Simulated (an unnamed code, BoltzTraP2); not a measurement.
# Carriers in SrC2, part 4 of 4

Wanted: the gap, valleys, effective masses and constant-relaxation-time transport of SrC2.

unnamed code; DFT PBEsol, scalar-relativistic, plane waves, PAW.

So far, hole density-of-states mass at 300 K (m_e): step 8 (Boltzmann transport at constant relaxation time) 5.11.

**9. BoltzTraP2**

BoltzTraP2 reads the same dense bands, as an independent check.

This step: DFT PBEsol, scalar-relativistic, plane waves, PAW; rigid bands, constant relaxation time (BoltzTraP2 26.3.1).

On the command line:

```bash
> btp2 -vv -n 2 interpolate -m 5 -e -0.1 -E 0.1 boltztrap.boltztrap
> btp2 -vv -n 2 integrate interpolation.bt2 250:800:250
```

Numbers of over 12 decimals in the logs are rounded to 6 here.

Output:

```text
[... loader messages cut ...]
INFO    │ successfully loaded a VASP calculation
INFO    │ Fermi energy: 0.198216
INFO    │ Number of independent second-order linear response tensors: 2
INFO    │ Nvalence (before BANDANA) = 18.0
INFO    │ BANDANA output
INFO    │ 6 0.075295 0.132663 True
INFO    │ 7 0.104365 0.138660 True
INFO    │ 8 0.130125 0.169818 True
INFO    │ 9 0.226616 0.355463 True
INFO    │ 10 0.293904 0.405021 True
INFO    │ Nvalence (after BANDANA chops off low and high lying bands) = 6.0
INFO    │ there are 349 irreducible k points in the input
INFO    │ 1745 irreducible k points have been requested
INFO    │ 16 unique rotations
INFO    │ 27920 total k points in the sphere
INFO    │ 2000 irreducible k points have been generated
INFO    │ the interpolation took 0.472 s
INFO    │ about to save the results to <dir>
INFO    │ saving the results took 0.0835 s
INFO    │ successfully loaded a BT2 calculation
INFO    │ Fermi energy: 0.198216
INFO    │ sucessfully loaded interpolation.bt2
INFO    │ rebuilding the bands took 0.515 s
INFO    │ computing the DOS took 0.192 s
INFO    │ smoothing the DOS took 0.00079 s
INFO    │ Temperatures: [250. 500. 750.]
INFO    │ Fermi level from DFT: 0.198216
INFO    │ Refined Fermi level: 0.198166
INFO    │ Intrinsic chemical potential for each T: [0.19816573 0.19816573 0.19816573]
INFO    │ Chemical potentials: [0.09691256 0.09730808 0.0977036  0.09809912 0.09849464 0.09889016
INFO    │  ...
INFO    │ computing the FD moments took 0.268 s
INFO    │ trace output file: interpolation.trace
INFO    │ conductivity/seebeck output file: interpolation.condtens
INFO    │ Hall coefficient output file: interpolation.halltens
INFO    │ JSON output file: interpolation.btj
```

It took 5.3 s on 2 threads of AMD EPYC 7R43, shared host; peak memory 0.46 GiB; 5.8 s of CPU time.

Resolved: 1.6 or more steps of the interpolation mesh to the thermal or Fermi wavevector, and some 400 points in the thermal shell; interpolated between the rows of .condtens and .halltens to the stated doping; y agrees with x. Transport, by row:

```
T (K)  doping (cm^-3, + holes)  mu - E_VBM (eV)  S x (uV/K)  S z (uV/K)  sigma/tau x (1/(Ω m s))  sigma/tau z (1/(Ω m s))  kappa_e/tau x (W/(m K s))  kappa_e/tau z (W/(m K s))  R_H xyz, B along z (cm³/C)  resolved by the mesh
  250                 -1.00e21            1.937       -23.4       -24.7                  4.42e19                  6.93e19                    2.79e14                    4.56e14                    -0.00435                    no
  250                 -3.00e20            1.723       -52.4       -51.2                  1.40e19                  2.22e19                    8.31e13                    1.36e14                     -0.0142                    no
  250                 -1.00e20            1.628       -98.3       -96.8                  4.74e18                  7.92e18                    2.63e13                    4.29e13                     -0.0427                    no
  250                 -3.00e19            1.572      -174.5      -169.9                  1.43e18                  2.44e18                    7.14e12                    1.24e13                      -0.142                    no
  250                 -1.00e19            1.539      -260.8      -251.8                  4.74e17                  8.31e17                    2.27e12                    4.07e12                      -0.431                    no
  250                 -1.00e18            1.485      -455.2        -444                  4.72e16                  8.46e16                    2.21e11                    3.99e11                       -4.33                    no
  250                  1.00e18            0.116       683.5         680                  6.80e15                  1.69e16                    3.02e10                    8.98e10                        6.35                   yes
  250                  1.00e19           0.0661       485.4       482.3                  6.81e16                  1.69e17                    3.04e11                    9.06e11                       0.635                   yes
  250                  3.00e19           0.0418       391.3       388.8                  2.04e17                  5.06e17                    9.15e11                    2.73e12                       0.212                   yes
  250                  1.00e20           0.0134       289.5         289                  6.82e17                  1.67e18                    3.09e12                    9.22e12                      0.0636                   yes
  250                  3.00e20          -0.0167       199.9       204.4                  2.05e18                  4.95e18                    9.55e12                    2.87e13                      0.0212                   yes
  250                  1.00e21          -0.0644       112.7         132                  6.76e18                  1.66e19                    3.44e13                    1.09e14                     0.00637                   yes
  500                 -1.00e21            1.934       -45.6       -45.5                  4.49e19                  7.16e19                    5.29e14                    8.46e14                    -0.00424                   yes
  500                 -3.00e20            1.715       -94.6       -93.3                  1.40e19                  2.25e19                    1.52e14                    2.47e14                      -0.014                   yes
  500                 -1.00e20             1.61      -164.2      -160.8                  4.74e18                  7.78e18                    4.74e13                    7.75e13                     -0.0422                    no
  500                 -3.00e19            1.536        -257      -252.5                  1.42e18                  2.37e18                    1.36e13                    2.26e13                      -0.141                   yes
  500                 -1.00e19            1.482      -348.3      -343.1                  4.75e17                  7.97e17                    4.47e12                    7.46e12                      -0.425                   yes
  500                 -1.00e18             1.38      -545.2      -539.5                  4.74e16                  8.00e16                    4.42e11                    7.42e11                       -4.25                   yes
  500                  1.00e18           0.2794       767.3         807                  6.37e15                  1.82e16                    5.06e10                    2.19e11                        6.36                   yes
  500                  1.00e19             0.18         569         609                  6.37e16                  1.82e17                    5.08e11                    2.20e12                       0.636                   yes
  500                  3.00e19           0.1322       474.6       514.8                  1.91e17                  5.48e17                    1.52e12                    6.62e12                       0.212                   yes
  500                  1.00e20           0.0788       371.5       412.6                  6.34e17                  1.83e18                    5.09e12                    2.21e13                      0.0636                   yes
  500                  3.00e20           0.0272       278.8       322.1                  1.89e18                  5.54e18                    1.53e13                    6.65e13                      0.0212                   yes
  500                  1.00e21          -0.0391         182       230.6                  6.10e18                  1.92e19                    5.10e13                    2.22e14                     0.00632                   yes
  750                 -1.00e21            1.928       -67.3       -66.9                  4.48e19                  7.14e19                    7.62e14                    1.21e15                    -0.00423                   yes
  750                 -3.00e20            1.701      -131.1      -129.9                  1.39e19                  2.24e19                    2.15e14                    3.48e14                      -0.014                   yes
  750                 -1.00e20            1.581      -210.2      -207.5                  4.69e18                  7.64e18                    6.81e13                    1.11e14                     -0.0422                   yes
  750                 -3.00e19            1.485      -307.8      -304.3                  1.41e18                  2.32e18                    1.99e13                    3.27e13                      -0.141                   yes
  750                 -1.00e19            1.409      -400.6      -396.8                  4.71e17                  7.75e17                    6.58e12                    1.08e13                      -0.423                   yes
  750                 -1.00e18            1.258      -598.2      -594.2                  4.71e16                  7.77e16                    6.54e11                    1.08e12                       -4.23                   yes
  750                  1.00e18           0.4626       812.2       864.6                  5.62e15                  2.02e16                    5.63e10                    2.76e11                        6.45                   yes
  750                  1.00e19           0.3136       613.9       666.3                  5.62e16                  2.02e17                    5.61e11                    2.77e12                       0.645                   yes
  750                  3.00e19           0.2423       519.3       571.8                  1.68e17                  6.06e17                    1.68e12                    8.30e12                       0.215                   yes
  750                  1.00e20           0.1633       415.9       468.5                  5.60e17                  2.02e18                    5.60e12                    2.76e13                      0.0644                   yes
  750                  3.00e20           0.0892       322.2         375                  1.66e18                  6.12e18                    1.67e13                    8.26e13                      0.0215                   yes
  750                  1.00e21          6.00e-4       221.6       274.4                  5.36e18                  2.09e19                    5.48e13                    2.72e14                     0.00641                   yes
```

**10. A request that does not fit**

In this try the input is made faulty on purpose, to show what that does.

An input tried on the way.

This step: DFT PBEsol, scalar-relativistic, plane waves, PAW (unnamed code).

The input, input.yaml:

```yaml
crystal:
  lattice:
    - [-2.05715, 2.05715, 3.383]
    - [2.05715, -2.05715, 3.383]
    - [2.05715, 2.05715, -3.383]
  atoms:
    - { symbol: Sr, position: [0.0, 0.0, 0.0] }
    - { symbol: C, position: [0.4068024985, 0.4068024985, 0.0] }
    - { symbol: C, position: [0.5931975015, 0.5931975015, 0.0] }
kpoints:
  mp_grid: { grid: [10, 10, 10] }
hamiltonian:
  xc: pbesol
scf:
  occupations: { method: gaussian, width: 0.02 }
output:
  forces: true
  stress: true
  eigenvalues: true
phonons:
  method: dfpt
  electron_phonon_deformation_potentials: {}
```

On the command line:

```bash
> dft run input.yaml --threads 2 --pin off --max-ram 5120MiB --backend cpu --events-out ev --progress --plain --runs-dir out
```

Output:

```text
Error: YAML parse error: error: line 22 column 43: missing field `window_half_width`
  --> <input>:22:43
   |
20 | phonons:
21 |   method: dfpt
22 |   electron_phonon_deformation_potentials: {}
   |                                           ^ missing field `window_half_width`
```

Run time: 0.04 s. Hardware: 2 threads; peak memory 0.03 GiB.

The input was rejected at the start.

The program's message: “Error: YAML parse error: error: line 22 column 43: missing field `window_half_width`
  --> <input>:22:43
   |
20 | phonons:
21 |   method: dfpt
22 |   electron_phonon_deformation_potentials: {}
   | …”

The fault put into the input: the export lacks its energy window, which has no default.

**11. Results**

```
gap                                                      : 1.545 eV, indirect
valence-band maximum                                     : Γ–M at 0.76
conduction-band minimum                                  : X
electron masses (mₑ)                                     : 0.349, 0.366, 1.36
electron valleys                                         : 2
hole masses (mₑ)                                         : 1.32, 3.81, 3.81
hole valleys                                             : 2
Seebeck coefficient at 300 K, n-type 1e19 cm⁻³ (x, y, z) : -283, -283, -277 µV/K
Seebeck coefficient at 300 K, p-type 1e19 cm⁻³ (x, y, z) : 508, 508, 513 µV/K
```

SrC2 has an indirect gap of 1.54 eV at this level, from Γ–M at 0.76 to X, with conductivity masses of 0.47 mₑ (from the curvature) for electrons and 2.3 mₑ for holes. The conduction valley is strongly anisotropic: its heaviest mass is 3.9 times its lightest. At 1e20 cm⁻³ and 300 K the power factor over τ is larger for holes, by a factor of 1.4; equal relaxation times are assumed, which favours heavy bands. Between 1e17 and 1e18 cm⁻³ the Seebeck coefficient of holes falls by 198 µV/K, the (k/e) ln 10 = 198 µV/K a decade of a non-degenerate gas. Semilocal functionals usually give gaps that are too small, and light masses that are too light along with them. Spin–orbit coupling is left out, which can shift and split bands of the heavier elements. The cell is held at the given size, where this functional leaves a pressure of -1.5 GPa; gaps, masses and elastic constants belong to that cell.

[Launcher and loader lines and one remark on files are left out of these logs.]

[Logs are printed without paths, hosts, clocks, repeated set-up lines and the standing remarks that a program may print on its own settings, such as how far it seeks lower states.]

[Hosts, paths, dates, database ids (printed as entryN), source tags and the programs' standing remarks are cut or masked in the printed files.]
